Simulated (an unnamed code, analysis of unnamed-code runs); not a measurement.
# A hop of Cu in SrClF (P4/nmm), charge 0

Wanted: path and barrier of a jump of Cu in SrClF (P4/nmm) at charge 0. The case: Cu_i hop between interstitial places, in a cell of 48 host atoms with 1 Cu put in.

Main program and level: unnamed code; plane-wave PAW DFT, LDA; nudged elastic band between two relaxed defect structures.

**1. Set-up**

The cell holds 49 atoms: 16 Sr, 16 Cl, 16 F and 1 Cu. Its edges and angles: a = 8.036 Å, b = 8.036 Å, c = 13.596 Å, α = 90.0°, β = 90.0°, γ = 90.0°. It derives from SrClF (space group P4/nmm). Nearest the centre at fractional (0.125, 0.125, 0.250): Cu49 at 1.42 Å, Cl4 at 1.72 Å, Cl3 at 1.72 Å, Sr2 at 2.47 Å, Sr1 at 2.47 Å, Cl16 at 3.32 Å, Cl28 at 3.32 Å, Cl27 at 3.32 Å.

The cell's shortest repeat is 8.0 Å.

**2. Relaxation of the start point, charge 0**

A barrier is counted from a minimum, so both ends are relaxed first. Small random displacements break the symmetry of the ideal sites, so that the defect can distort if it gains by it. The cell holds an odd number of electrons, so the run is spin-polarised with the moment held at 1 μB.

The input, q0_M1.start/input.yaml:

```yaml
crystal:
  lattice:
    - [8.03625778, 0.0, 0.0]
    - [0.0, 8.03625778, 0.0]
    - [0.0, 0.0, 13.59642757]
  atoms:
    - { symbol: Sr, position: [0.0, 0.25, 0.39902938] }
    - { symbol: Sr, position: [0.25, 0.0, 0.10097062] }
    - { symbol: Cl, position: [0.25, 0.0, 0.32194763] }
    - { symbol: Cl, position: [0.0, 0.25, 0.17805237] }
    - { symbol: F, position: [0.25, 0.25, 0.0] }
    - { symbol: F, position: [0.0, 0.0, 0.0] }
    - { symbol: Sr, position: [0.0, 0.25, 0.89902938] }
    - { symbol: Sr, position: [0.25, 0.0, 0.60097062] }
    - { symbol: Cl, position: [0.25, 0.0, 0.82194763] }
    - { symbol: Cl, position: [0.0, 0.25, 0.67805237] }
    - { symbol: F, position: [0.25, 0.25, 0.5] }
    - { symbol: F, position: [0.0, 0.0, 0.5] }
    - { symbol: Sr, position: [0.0, 0.75, 0.39902938] }
    - { symbol: Sr, position: [0.25, 0.5, 0.10097062] }
    - { symbol: Cl, position: [0.25, 0.5, 0.32194763] }
    - { symbol: Cl, position: [0.0, 0.75, 0.17805237] }
    - { symbol: F, position: [0.25, 0.75, 0.0] }
    - { symbol: F, position: [0.0, 0.5, 0.0] }
    - { symbol: Sr, position: [0.0, 0.75, 0.89902938] }
    - { symbol: Sr, position: [0.25, 0.5, 0.60097062] }
    - { symbol: Cl, position: [0.25, 0.5, 0.82194763] }
    - { symbol: Cl, position: [0.0, 0.75, 0.67805237] }
    - { symbol: F, position: [0.25, 0.75, 0.5] }
    - { symbol: F, position: [0.0, 0.5, 0.5] }
    - { symbol: Sr, position: [0.5, 0.25, 0.39902938] }
    - { symbol: Sr, position: [0.75, 0.0, 0.10097062] }
    - { symbol: Cl, position: [0.75, 0.0, 0.32194763] }
    - { symbol: Cl, position: [0.5, 0.25, 0.17805237] }
    - { symbol: F, position: [0.75, 0.25, 0.0] }
    - { symbol: F, position: [0.5, 0.0, 0.0] }
    - { symbol: Sr, position: [0.5, 0.25, 0.89902938] }
    - { symbol: Sr, position: [0.75, 0.0, 0.60097062] }
    - { symbol: Cl, position: [0.75, 0.0, 0.82194763] }
    - { symbol: Cl, position: [0.5, 0.25, 0.67805237] }
    - { symbol: F, position: [0.75, 0.25, 0.5] }
    - { symbol: F, position: [0.5, 0.0, 0.5] }
    - { symbol: Sr, position: [0.5, 0.75, 0.39902938] }
    - { symbol: Sr, position: [0.75, 0.5, 0.10097062] }
    - { symbol: Cl, position: [0.75, 0.5, 0.32194763] }
    - { symbol: Cl, position: [0.5, 0.75, 0.17805237] }
    - { symbol: F, position: [0.75, 0.75, 0.0] }
    - { symbol: F, position: [0.5, 0.5, 0.0] }
    - { symbol: Sr, position: [0.5, 0.75, 0.89902938] }
    - { symbol: Sr, position: [0.75, 0.5, 0.60097062] }
    - { symbol: Cl, position: [0.75, 0.5, 0.82194763] }
    - { symbol: Cl, position: [0.5, 0.75, 0.67805237] }
    - { symbol: F, position: [0.75, 0.75, 0.5] }
    - { symbol: F, position: [0.5, 0.5, 0.5] }
    - { symbol: Cu, position: [0.25, 0.25, 0.25] }
basis:
  ecutwfc: 420
  xc_grid: 2
hamiltonian:
  xc: lda
kpoints:
  mp_grid: { grid: [1, 1, 1] }
magnetization:
  spin_polarized: true
  initial_magnetization: 1
  spin_locking: { lock_magnetization: hard }
scf:
  occupations: { method: fixed }
  max_iter: 150
output:
  forces: true
relax:
  f_tol: 0.02
  max_steps: 70
  random_displacement: { amplitude: 0.03, seed: 1245 }
```

Started as:

```
dft run input.yaml --threads 4 --pin off --max-ram 7536MiB --backend cpu --events-out ev --progress --plain --runs-dir out
```

Numbers of over 12 decimals in the logs are rounded to 6 here.

The program printed:

```text
[... repeated set-up lines and file paths are left out, and long positions are rounded to six places ...]
The last accepted step is kept in <dir> (removed where the run ends without a failure and the disk answers)
Engine: dft, x86_64-unknown-linux-gnu
Pseudopotentials: kind: paw
Pseudopotential: Sr, paw, valence charge 10, recommended cutoff 420 eV (normal), Sr.paw
Pseudopotential: Cl, paw, valence charge 7, recommended cutoff 420 eV (normal), Cl.paw
Pseudopotential: F, paw, valence charge 7, recommended cutoff 420 eV (normal), F.paw
Pseudopotential: Cu, paw, valence charge 19, recommended cutoff 420 eV (normal), Cu.paw
Functional definition: SPW92
  exchange = slater_x
  correlation = pw_c
Crystal: 49 atoms, lattice volume = 878.077 Å³
Basis set: ecut = 420 eV, 17213 PW (Γ), exchange–correlation on 108×108×192 points (8 copies of the dense FFT grid, shifted against one another)
Bands: 251, of which v1, the nominal top of the filled ones, is band 202 counted from 1 (201 counted from 0)
Symmetry: 1 space group operations
k-points: 1
Non-local potential: Sr, projectors of the file, l = 0: 3, l = 1: 2, l = 2: 2
Non-local potential: Cl, projectors of the file, l = 0: 2, l = 1: 2, l = 2: 2
Non-local potential: F, projectors of the file, l = 0: 2, l = 1: 2, l = 2: 1
Non-local potential: Cu, projectors of the file, l = 0: 3, l = 1: 2, l = 2: 3, l = 3: 1
PAW form: soft (Blöchl's): semilocal exchange-correlation on the pseudo side does not see the compensation charge
PAW frozen core: Sr, regenerated for the run's functional, and the local potential with it (the file was generated under x = pbe(κ = 0.804, μ = 0.219515), c = pbe(β = 0.066725))
PAW frozen core: Cl, regenerated for the run's functional, and the local potential with it (the file was generated under x = pbe(κ = 0.804, μ = 0.219515), c = pbe(β = 0.066725))
PAW frozen core: F, regenerated for the run's functional, and the local potential with it (the file was generated under x = pbe(κ = 0.804, μ = 0.219515), c = pbe(β = 0.066725))
PAW frozen core: Cu, regenerated for the run's functional, and the local potential with it (the file was generated under x = pbe(κ = 0.804, μ = 0.219515), c = pbe(β = 0.066725))
PAW one-centre angular grid: Sr, 110 points (default); XC on 64 Gauss nodes
PAW one-centre angular grid: Cl, 110 points (default); XC on 64 Gauss nodes
PAW one-centre angular grid: F, 110 points (default); XC on 64 Gauss nodes
PAW one-centre angular grid: Cu, 590 points (default); XC on 64 Gauss nodes
Initial density: superposition of atomic densities (chi_scale 0.1, normalization cell, long waves kept (reshape's long-wave potential 0.57 eV rms))
Starting moments: Σ|m| = 1 μB on 49 of 49 sites
Initial wavefunctions: pseudopotential atomic-orbital guess
Functional: x = slater, c = lda
SCF iter   1: F=—  HF=-91251.398181 eV  |F-HF|=—  |Δ(HF+E_count)|=         —  Δρ=8.94e-2 (↑8.94e-2 ↓8.88e-2)  dr2=3.08e2  dr2_m=3.82e-2  M=1.000 μB ∫|m|=1.035 μB  β_m=0.30  ethr=3.10e-3  ⟨swp⟩=6.0  Hψ=2718  notcnv=0  defer=88
preconditioner: auto → Resta (q_TF=auto, 2.396 Å⁻¹)  ε∞=3.7  [insulator: Δε(μ)=0.149 eV  Ē_g=14.664 eV  n_scr=190 (ndim 8)  ℏωp=23.9 eV  f_vac=0.000  ε∞_Penn≈3.7]
spin=Collinear: Resta preconditioning applied to the charge; magnetization (m = ρ↑ − ρ↓) channel mixes plain (no charge-response kernel on spin).
SCF iter   2: F=—  HF=-91191.188434 eV  |F-HF|=—  |Δ(HF+E_count)|=    6.02e1  Δρ=1.86e-2 (↑1.86e-2 ↓1.82e-2)  dr2=2.71e1  dr2_m=1.99e-2  M=1.000 μB ∫|m|=1.027 μB  β_m=0.33  ethr=3.10e-3  ⟨swp⟩=4.0  Hψ=1157  notcnv=0  defer=95
SCF iter   3: F=—  HF=-91184.588244 eV  |F-HF|=—  |Δ(HF+E_count)|=    6.60e0  Δρ=1.13e-2 (↑1.13e-2 ↓1.13e-2)  dr2=9.35e0  dr2_m=6.21e-3  M=1.000 μB ∫|m|=1.047 μB  β_m=0.55  ethr=3.10e-3  ⟨swp⟩=3.0  Hψ=753  notcnv=0  defer=94
SCF iter   4: F=—  HF=-91181.381624 eV  |F-HF|=—  |Δ(HF+E_count)|=    3.21e0  Δρ=9.23e-3 (↑9.23e-3 ↓9.11e-3)  dr2=2.07e0  dr2_m=2.26e-3  M=1.000 μB ∫|m|=1.049 μB  β_m=0.53  ethr=2.32e-3  ⟨swp⟩=4.0  Hψ=897  notcnv=0  defer=95
SCF iter   5: F=—  HF=-91181.192765 eV  |F-HF|=—  |Δ(HF+E_count)|=   1.89e-1  Δρ=4.98e-3 (↑4.70e-3 ↓4.98e-3)  dr2=5.08e-1  dr2_m=4.26e-4  M=1.000 μB ∫|m|=1.036 μB  β_m=0.50  ethr=5.13e-4  ⟨swp⟩=4.0  Hψ=981  notcnv=0  defer=94
SCF iter   6: F=—  HF=-91181.066085 eV  |F-HF|=—  |Δ(HF+E_count)|=   1.27e-1  Δρ=2.26e-3 (↑2.18e-3 ↓2.26e-3)  dr2=1.16e-1  dr2_m=7.13e-5  M=1.000 μB ∫|m|=1.038 μB  β_m=0.58  ethr=1.26e-4  ⟨swp⟩=2.0  Hψ=947  notcnv=0  defer=95
SCF iter   7: F=—  HF=-91181.039895 eV  |F-HF|=—  |Δ(HF+E_count)|=   2.62e-2  Δρ=7.73e-4 (↑7.64e-4 ↓7.73e-4)  dr2=1.53e-2  dr2_m=6.83e-6  M=1.000 μB ∫|m|=1.042 μB  β_m=0.59  ethr=2.88e-5  ⟨swp⟩=2.5  Hψ=825  notcnv=0  defer=95
SCF iter   8: F=—  HF=-91181.037304 eV  |F-HF|=—  |Δ(HF+E_count)|=   2.59e-3  Δρ=1.79e-4 (↑1.79e-4 ↓1.78e-4)  dr2=8.33e-4  dr2_m=1.10e-6  M=1.000 μB ∫|m|=1.043 μB  β_m=0.69  ethr=3.80e-6  ⟨swp⟩=3.0  Hψ=950  notcnv=0  defer=95
SCF iter   9: F=—  HF=-91181.038891 eV  |F-HF|=—  |Δ(HF+E_count)|=   1.59e-3  Δρ=2.46e-5 (↑2.43e-5 ↓2.46e-5)  dr2=2.03e-5  dr2_m=1.61e-7  M=1.000 μB ∫|m|=1.043 μB  β_m=0.77  ethr=2.07e-7  ⟨swp⟩=2.0  Hψ=820  notcnv=0  defer=94
SCF iter  10: F=-91181.038896 eV  HF=-91181.038897 eV  |F-HF|=1.15e-6  |Δ(HF+E_count)|=   5.76e-6  Δρ=1.04e-5 (↑9.47e-6 ↓1.04e-5)  dr2=3.01e-6  dr2_m=1.56e-8  M=1.000 μB ∫|m|=1.043 μB  ethr=2.48e-9  ⟨swp⟩=4.5  Hψ=1490  notcnv=0
SCF 1 converged in 10 iterations: F = -91181.038896 eV  dr2 = 3.01e-6
  greatest PAW one-centre occupation: 1.000 electrons in one spin orbital (limit 2), on the Cu atom at site 48 (counted from 0), in its partial waves of l = 0
relax step   1: F+E_penalty+E_count = -91181.03889560 eV  Δ(F+E_penalty+E_count) = +0.000e0 eV  max|allowed force component| = 1.065e0 eV/Å  Δτ_max = 0.0000 Å  (10 SCF iters, dr2 threshold 1.00e-5 eV, accepted)
[... the SCF cycles and remarks between the steps are left out from here to the last step ...]
relax step   2: F+E_penalty+E_count = -91181.25296576 eV  Δ(F+E_penalty+E_count) = -2.141e-1 eV  max|allowed force component| = 4.845e-1 eV/Å  Δτ_max = 0.1879 Å  (7 SCF iters, dr2 threshold 7.09e-5 eV, accepted)
relax step   3: F+E_penalty+E_count = -91181.53517166 eV  Δ(F+E_penalty+E_count) = -2.822e-1 eV  max|allowed force component| = 2.171e-1 eV/Å  Δτ_max = 0.0982 Å  (8 SCF iters, dr2 threshold 1.47e-5 eV, accepted)
relax step   4: F+E_penalty+E_count = -91181.55661058 eV  Δ(F+E_penalty+E_count) = -2.144e-2 eV  max|allowed force component| = 9.534e-2 eV/Å  Δτ_max = 0.0719 Å  (7 SCF iters, dr2 threshold 9.46e-6 eV, accepted)
relax step   5: F+E_penalty+E_count = -91181.56576465 eV  Δ(F+E_penalty+E_count) = -9.154e-3 eV  max|allowed force component| = 2.596e-2 eV/Å  Δτ_max = 0.0217 Å  (7 SCF iters, dr2 threshold 1.75e-6 eV, accepted)
SCF iter   1: F=—  HF=-91181.565580 eV  |F-HF|=—  |Δ(HF+E_count)|=         —  Δρ=1.96e-4 (↑1.96e-4 ↓1.91e-4)  dr2=1.10e-3  dr2_m=6.23e-6  M=1.000 μB ∫|m|=1.030 μB  β_m=0.30  ethr=5.73e-6  ⟨swp⟩=5.0  Hψ=856  notcnv=0  defer=95
SCF iter   2: F=—  HF=-91181.565413 eV  |F-HF|=—  |Δ(HF+E_count)|=   1.67e-4  Δρ=1.29e-4 (↑1.29e-4 ↓1.26e-4)  dr2=4.79e-4  dr2_m=3.25e-6  M=1.000 μB ∫|m|=1.030 μB  β_m=0.58  ethr=2.73e-7  ⟨swp⟩=2.0  Hψ=891  notcnv=0  defer=95
SCF iter   3: F=—  HF=-91181.565227 eV  |F-HF|=—  |Δ(HF+E_count)|=   1.86e-4  Δρ=2.22e-5 (↑2.18e-5 ↓2.22e-5)  dr2=1.12e-5  dr2_m=7.41e-8  M=1.000 μB ∫|m|=1.030 μB  β_m=0.64  ethr=1.19e-7  ⟨swp⟩=2.0  Hψ=750  notcnv=0  defer=93
SCF iter   4: F=—  HF=-91181.566799 eV  |F-HF|=—  |Δ(HF+E_count)|=   1.57e-3  Δρ=1.22e-5 (↑1.22e-5 ↓1.21e-5)  dr2=3.50e-6  dr2_m=4.59e-9  M=1.000 μB ∫|m|=1.030 μB  β_m=0.65  ethr=2.78e-9  ⟨swp⟩=2.0  Hψ=817  notcnv=0  defer=88
SCF iter   5: F=—  HF=-91181.566799 eV  |F-HF|=—  |Δ(HF+E_count)|=   1.72e-7  Δρ=1.37e-5 (↑1.31e-5 ↓1.37e-5)  dr2=4.00e-6  dr2_m=1.84e-9  M=1.000 μB ∫|m|=1.030 μB  β_m=0.49  ethr=8.69e-10  ⟨swp⟩=3.0  Hψ=827  notcnv=0  defer=88
SCF iter   6: F=—  HF=-91181.566798 eV  |F-HF|=—  |Δ(HF+E_count)|=   9.15e-7  Δρ=2.04e-6 (↑2.04e-6 ↓2.00e-6)  dr2=1.23e-7  dr2_m=1.58e-10  M=1.000 μB ∫|m|=1.030 μB  β_m=0.52  ethr=8.69e-10  ⟨swp⟩=2.0  Hψ=817  notcnv=0  defer=88
SCF iter   7: F=-91181.566798 eV  HF=-91181.566798 eV  |F-HF|=8.06e-9  |Δ(HF+E_count)|=   1.59e-8  Δρ=9.85e-7 (↑9.85e-7 ↓9.73e-7)  dr2=2.80e-8  dr2_m=7.45e-11  M=1.000 μB ∫|m|=1.030 μB  ethr=2.48e-11  ⟨swp⟩=4.0  Hψ=1255  notcnv=0
SCF 6 converged in 7 iterations: F = -91181.566798 eV  dr2 = 2.80e-8
relax step   6: F+E_penalty+E_count = -91181.56679820 eV  Δ(F+E_penalty+E_count) = -1.034e-3 eV  max|allowed force component| = 5.778e-3 eV/Å  Δτ_max = 0.0125 Å  (7 SCF iters, accepted)
SCF converged after 7 iterations
Stability checked in part: among states of this total moment the steps that led to this state did not find it unstable. No probe was made; neither looks for a lower state of another moment (fixed_total_moment; see scf.lower_state_search)
Magnetization: 1.0000 μB (202.0000 up, 201.0000 down)
Absolute magnetization: 1.0517 μB (∫|ρ↑−ρ↓|, with the PAW one-centre terms)
Spin contamination: 0.0006 ħ² per cell (⟨S²⟩ above its minimum at these occupations)
Per-site moments (μB) at R_I (Å): [(0.010013, 0.989648), (0.010016, 0.989630), (0.041211, 0.985558), [... 46 left out ...]
Free energy (F): -91181.566798 eV
Harris-Foulkes:  -91181.566798 eV  (|F-HF|=8.06e-9)
Internal energy: -91181.566798 eV  (E = F + TS)
E sigma→0 (E₀):  -91181.566798 eV
Fermi energy:    10.022736 (↑ 10.022736, ↓ 7.094443) eV
--- Per-component energies (eV) ---
  E_band       = -2137.709574
  E_kinetic    = 10157.494498
  E_local      = -29931.478740  (includes V_loc(G=0)·N_el)
  E_nonlocal   = 5400.076634
  E_hartree    = 10379.066368
  E_xc         = -5815.253185
  E_vxc        = -6313.375705  (∫ρ·V_xc dr)
  E_paw        = -56162.175869  (= ΣΔE_a)
  E_vpaw       = -2208.589333  (= ΣTr[D̂ρ^β])
  E_aug_tail   = 0.034324  (compensation charges beyond the density's cutoff)
  E_ewald      = -25219.346550
  E_core_change = 10.015722  (= ΣΔE_core)
  E_smearing   = -0.000000  (= −TS)
  E_closure    = -0.000000  (closes the sum)
  Σ components = -91181.566798   (vs F -91181.566798, Δ=0.00e0)
--- Forces (eV/Å), atoms counted from 1 ---
  atom   1  Sr     0.00000273     0.00038675    -0.00118899
  atom   2  Sr     0.00007632     0.00045808     0.00185747
  atom   3  Cl     0.00003112    -0.00348611     0.00112610
  atom   4  Cl    -0.00298596    -0.00012596    -0.00138183
  [... 7 atoms left out ...]
  atom  12  F     -0.00027811    -0.00136991    -0.00035959
  [... 2 atoms left out ...]
  atom  15  Cl     0.00004491     0.00308577     0.00203045
  atom  16  Cl    -0.00072265     0.00019513     0.00026992
  [... 10 atoms left out ...]
  atom  27  Cl     0.00006698    -0.00095952    -0.00026003
  atom  28  Cl     0.00291975    -0.00013250    -0.00134304
  [... 20 atoms left out ...]
  atom  49  Cu    -0.00036497    -0.00080060    -0.00044410
  max |Σ_I F_I| component: 9.35e-6 eV/Å
--- Relaxed structure (6 steps of the walk, 6 accepted, 0 SCFs on fresh bases) ---
  F+E_penalty+E_count = -91181.56679820 eV   max|allowed force component| = 5.778e-3 eV/Å
  atoms:
    - { symbol: Sr, position: [-0.005215, 0.250200, 0.404467] }
    - { symbol: Sr, position: [0.249902, -0.004910, 0.095349] }
    - { symbol: Cl, position: [0.249903, -0.020452, 0.322561] }
    - { symbol: Cl, position: [-0.020788, 0.250218, 0.177269] }
    [... 7 atoms left out ...]
    - { symbol: F, position: [-0.000618, -6.574375734690464e-5, 0.502076] }
    [... 2 atoms left out ...]
    - { symbol: Cl, position: [0.249902, 0.520928, 0.322539] }
    - { symbol: Cl, position: [-0.001878, 0.750208, 0.175689] }
    [... 10 atoms left out ...]
    - { symbol: Cl, position: [0.749900, -0.001566, 0.324130] }
    - { symbol: Cl, position: [0.520617, 0.250218, 0.177266] }
    [... 20 atoms left out ...]
    - { symbol: Cu, position: [0.249935, 0.250260, 0.249916] }
```

Elapsed: 28 s, on 4 threads of Intel Xeon 6975P-C (Granite Rapids), shared host; peak memory 1.4 GiB.

The steps of the relaxation:

```tsv
step	energy less that of the first step (eV)	largest force component (eV/Å)
1	0.0000	1.0648
2	-0.2141	0.4845
3	-0.4963	0.2171
4	-0.5177	0.0953
5	-0.5269	0.0260
6	-0.5279	0.0058
```

The atoms that moved most (Å, from the sites as typed, ahead of the random displacement, the mean shift of all atoms taken out):

```tsv
atom	dx	dy	dz	length
Cl15	0.000	0.166	0.009	0.167
Cl28	0.166	0.000	-0.009	0.167
Cl4	-0.166	0.000	-0.009	0.167
Cl3	0.000	-0.166	0.010	0.166
Sr25	0.041	0.000	0.075	0.086
Sr14	0.000	0.041	-0.075	0.086
Sr2	0.000	-0.041	-0.075	0.086
Sr1	-0.041	0.000	0.075	0.086
```

Neighbours of Cu49 at the end:

```tsv
atom	distance (Å)
Cl15	2.389
Cl28	2.389
Cl3	2.389
Cl4	2.389
Sr14	2.936
Sr25	2.936
Sr1	2.936
Sr2	2.936
```

Numbers from this step:

| Item | Value |
| --- | --- |
| free energy | -91181.5668 eV |
| total moment | 1 μB |
| integral of the absolute spin density | 1.052 μB |
| spin contamination | 5.68e-4 |
| r.m.s. move of the farther half of the atoms | 0.03128 Å |
| largest move from the ideal geometry of this structure, a common shift of the far atoms taken out | 0.1668 Å |

The relaxation gained 0.528 eV and ended with a largest force component of 0.0058 eV/Å.

(Continued in part 2 of 3.)

[Logs are printed without paths, hosts, clocks, repeated set-up lines and the standing remarks that a program may print on its own settings, such as how far it seeks lower states.]

[Hosts, paths, dates, database ids (printed as entryN), source tags and the programs' standing remarks are cut or masked in the printed files.]
